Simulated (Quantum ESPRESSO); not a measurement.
# Angle-resolved view of monolayer ZrBrN

Aim: the bands that angle-resolved photoemission would see on monolayer ZrBrN, and the vacuum level.

Program: Quantum ESPRESSO 7.5. Level of theory: DFT, PBEsol, plane waves, ultrasoft GBRV pseudopotentials, scalar-relativistic. Results are calculated unless marked as measured.

This is a report of a sequence of runs, with most program output left out.

**1. Set-up**

Symmetry: R-3m, No. 166, trigonal system. The conventional cell has a = 3.654 Å, b = 3.654 Å, c = 30.452 Å, α = 90.00°, β = 90.00°, γ = 120.00°. Zr has 4 N at 2.15 to 2.16 Å and 3 Br at 2.89 Å nearest. Nearest to Br lie 3 Zr at 2.89 Å. Nearest to N lie 4 Zr at 2.15 to 2.16 Å. Farther neighbours and most contacts between anions are not listed.

**2. The crystal that the slab is cut from**

The crystal itself, as given and without relaxation, is the reference for what the surface changes.

Contents of scf.in:

```
&control
  calculation = 'scf'
  prefix = 'pes'
  outdir = './tmp'
  pseudo_dir = './pp'
  tprnfor = .true.
  tstress = .true.
/
&system
  ibrav = 0
  nat = 6
  ntyp = 3
  ecutwfc = 40.0
  ecutrho = 200.0
  occupations = 'smearing'
  nbnd = 28
  smearing = 'fd'
  degauss = 0.00147
/
&electrons
  conv_thr = 3.6e-08
  mixing_beta = 0.5
  electron_maxstep = 120
/
ATOMIC_SPECIES
Zr 91.2240 zr_pbesol_v1.uspp.F.UPF
Br 79.9040 br_pbesol_v1.4.uspp.F.UPF
N 14.0070 n_pbesol_v1.2.uspp.F.UPF
CELL_PARAMETERS angstrom
 1.827061002 1.054854161 10.150805380
 -1.827061002 1.054854161 10.150805380
 0.000000000 -2.109708322 10.150805380
ATOMIC_POSITIONS crystal
Zr 0.124029430 0.124029430 0.124029430
Zr 0.875970570 0.875970570 0.875970570
Br 0.392370140 0.392370140 0.392370140
Br 0.607629860 0.607629860 0.607629860
N 0.195053550 0.195053550 0.195053550
N 0.804946450 0.804946450 0.804946450
K_POINTS automatic
8 8 8 0 0 0
```

Launch:

```bash
$ OMP_NUM_THREADS=1 mpirun -n 4 pw.x -nk 4 -in scf.in > scf.out
```

Elapsed: 69 s, on 4 MPI ranks of AMD EPYC 9R45, shared host.

Numbers from this step:

- free energy: -4357.0967 eV
- Fermi energy: 8.898 eV
- pressure: -2.866 GPa
- gap on the k-mesh: 1.604 eV

At this level the gap is 1.60 eV on the k-mesh of the self-consistent run, which can miss the band edges.

**3. Relaxing the atoms**

System of this step: ZrBrN. The cell holds 6 atoms: 2 Br, 2 Zr and 2 N. Its edges and angles: a = 3.654 Å, b = 3.654 Å, c = 21.555 Å, α = 90.0°, β = 90.0°, γ = 120.0°. It derives from ZrBrN. How the cell was made: sheets cut from a layered crystal; 1 sheet. Regions: L1, 1 atom (1 Br); L2, 2 atoms (1 N and 1 Zr); L3, 2 atoms (1 Zr and 1 N); rest, 1 atom (1 Br). Vacuum lies along c.

Levels and vacuum steps follow bond lengths, so the atoms are relaxed first. A dispersion term is on.

Contents of relax.in:

```
&control
  calculation = 'vc-relax'
  prefix = 'pes'
  outdir = './tmp'
  pseudo_dir = './pp'
  tprnfor = .true.
  nstep = 45
  forc_conv_thr = 0.00117
/
&system
  ibrav = 0
  nat = 6
  ntyp = 3
  ecutwfc = 40.0
  ecutrho = 200.0
  occupations = 'smearing'
  nbnd = 32
  smearing = 'fd'
  degauss = 0.00147
  vdw_corr = 'dft-d3'
  dftd3_version = 4
/
&electrons
  conv_thr = 3.6e-08
  mixing_beta = 0.3
  electron_maxstep = 120
  mixing_mode = 'local-TF'
/
&ions
/
&cell
  cell_dofree = '2Dxy'
/
ATOMIC_SPECIES
Br 79.9040 br_pbesol_v1.4.uspp.F.UPF
Zr 91.2240 zr_pbesol_v1.uspp.F.UPF
N 14.0070 n_pbesol_v1.2.uspp.F.UPF
CELL_PARAMETERS angstrom
 3.654122004 0.000000000 0.000000000
 -1.827061002 3.164562484 0.000000000
 0.000000000 0.000000000 21.555178572
ATOMIC_POSITIONS crystal
Br 0.000000000 0.000000000 0.652055770
Zr 0.333333333 0.666666667 0.560236424
N 0.666666667 0.333333333 0.540104014
N 0.333333333 0.666666667 0.459895986
Zr 0.666666667 0.333333333 0.439763576
Br 0.000000000 0.000000000 0.347944230
K_POINTS automatic
6 6 1 0 0 0
```

Launch:

```bash
$ OMP_NUM_THREADS=1 mpirun -n 4 pw.x -nk 4 -in relax.in > relax.out
```

Elapsed: 75 s, on 4 MPI ranks; 5 min of CPU time.

Relaxation path:

```
step  energy less that of the first step (eV)  largest force (eV/Å)  volume (Å³)
   1                                   0.0000                0.2851       249.26
   2                                  -0.0289                0.2455       247.33
   3                                  -0.0503                0.1717       245.21
   4                                  -0.0636                0.0895       242.05
   5                                  -0.0639                0.0430       241.84
   6                                  -0.0640                0.0079       241.82
   7                                  -0.0634                0.0081       241.82
```

```
cell as run  before  after  change
      a (Å)   3.654  3.599  -1.5 %
      b (Å)   3.654  3.599  -1.5 %
```

The atoms that moved most (Å, along periodic axes as changes of fractional coordinates times the final cell, across vacuum about the mean position):

```
atom     dx     dy      dz  length
 Br1  0.000  0.000  -0.027   0.027
 Br6  0.000  0.000   0.027   0.027
 Zr5  0.000  0.000   0.005   0.005
 Zr2  0.000  0.000  -0.005   0.005
```

A gap read on the k-mesh alone can miss the band edges.

Numbers from this step:

```
free energy       : -4358.4943 eV
Fermi energy      : 1.677 eV
pressure          : -0.001 GPa
gap on the k-mesh : 1.678 eV
```

The relaxation ends with a largest force of 0.0081 eV/Å.

**4. Self-consistent run**

The self-consistent run comes first.

Contents of scf.in:

```
&control
  calculation = 'scf'
  prefix = 'pes'
  outdir = './tmp'
  pseudo_dir = './pp'
  tprnfor = .true.
/
&system
  ibrav = 0
  nat = 6
  ntyp = 3
  ecutwfc = 40.0
  ecutrho = 200.0
  occupations = 'smearing'
  nbnd = 32
  smearing = 'fd'
  degauss = 0.00147
/
&electrons
  conv_thr = 3.6e-08
  mixing_beta = 0.3
  electron_maxstep = 120
  mixing_mode = 'local-TF'
/
ATOMIC_SPECIES
Br 79.9040 br_pbesol_v1.4.uspp.F.UPF
Zr 91.2240 zr_pbesol_v1.uspp.F.UPF
N 14.0070 n_pbesol_v1.2.uspp.F.UPF
CELL_PARAMETERS angstrom
 3.599180460 -0.000000000 0.000000000
 -1.799590230 3.116981710 0.000000000
 0.000000000 0.000000000 21.555178570
ATOMIC_POSITIONS crystal
Br 0.000000000 0.000000000 0.650807710
Zr 0.333333330 0.666666670 0.559987440
N 0.666666670 0.333333330 0.539932020
N 0.333333330 0.666666670 0.460067980
Zr 0.666666670 0.333333330 0.440012560
Br 0.000000000 0.000000000 0.349192290
K_POINTS automatic
12 12 1 0 0 0
```

Launch:

```bash
$ OMP_NUM_THREADS=1 mpirun -n 4 pw.x -nk 4 -in scf.in > scf.out
```

Wall time 21 s (4 MPI ranks).

This step gave:

* free energy: -4357.1020 eV
* Fermi energy: 1.079 eV
* gap on the k-mesh: 1.643 eV

**5. Planar potential and vacuum level**

pp.x writes the bare plus Hartree potential and average.x takes its planar mean, whose flat part in the vacuum is the vacuum level.

Contents of pp.in:

```
&inputpp
  prefix = 'pes'
  outdir = './tmp'
  filplot = 'v.dat'
  plot_num = 11
/
```

Contents of average.in:

```
1
v.dat
1.0
400
3
3.779
```

Launch:

```bash
$ OMP_NUM_THREADS=1 pp.x -in pp.in > pp.out
$ OMP_NUM_THREADS=1 average.x < average.in > average.out
```

Run time: 2.8 s. Hardware: 1 MPI rank.

Numbers from this step:

* ionisation potential, upper face: 6.222 eV
* upper vacuum level less the lowest empty level (Kohn–Sham affinity): 4.579 eV
* ionisation potential, lower face: 6.222 eV

From the valence-band maximum. Table of planar mean, electrostatic potential by z:

```
z (Å)  planar mean, electrostatic potential (eV)
    0                                       6.22
    1                                       6.22
    2                                       6.22
    3                                       6.22
    4                                       6.22
    5                                       6.21
    6                                       5.87
    7                                    0.00493
    8                                     -0.974
    9                                      -10.2
   10                                      -16.3
   11                                     -0.108
   12                                      -23.3
   13                                      -1.31
   14                                       8.78
   15                                       4.06
   16                                       6.14
   17                                       6.22
   18                                       6.22
   19                                       6.22
   20                                       6.22
   21                                       6.22
```

[end of part 1 of 3]

[Logs are printed without paths, hosts, clocks, repeated set-up lines and the standing remarks that a program may print on its own settings, such as how far it seeks lower states.]

[Hosts, paths, dates, database ids (printed as entryN), source tags and the programs' standing remarks are cut or masked in the printed files.]

[Maps of the electrostatic potential energy from the unnamed code leave out the sawtooth potential of an applied field or a dipole correction, so their vacuum need not be flat; work functions include it.]
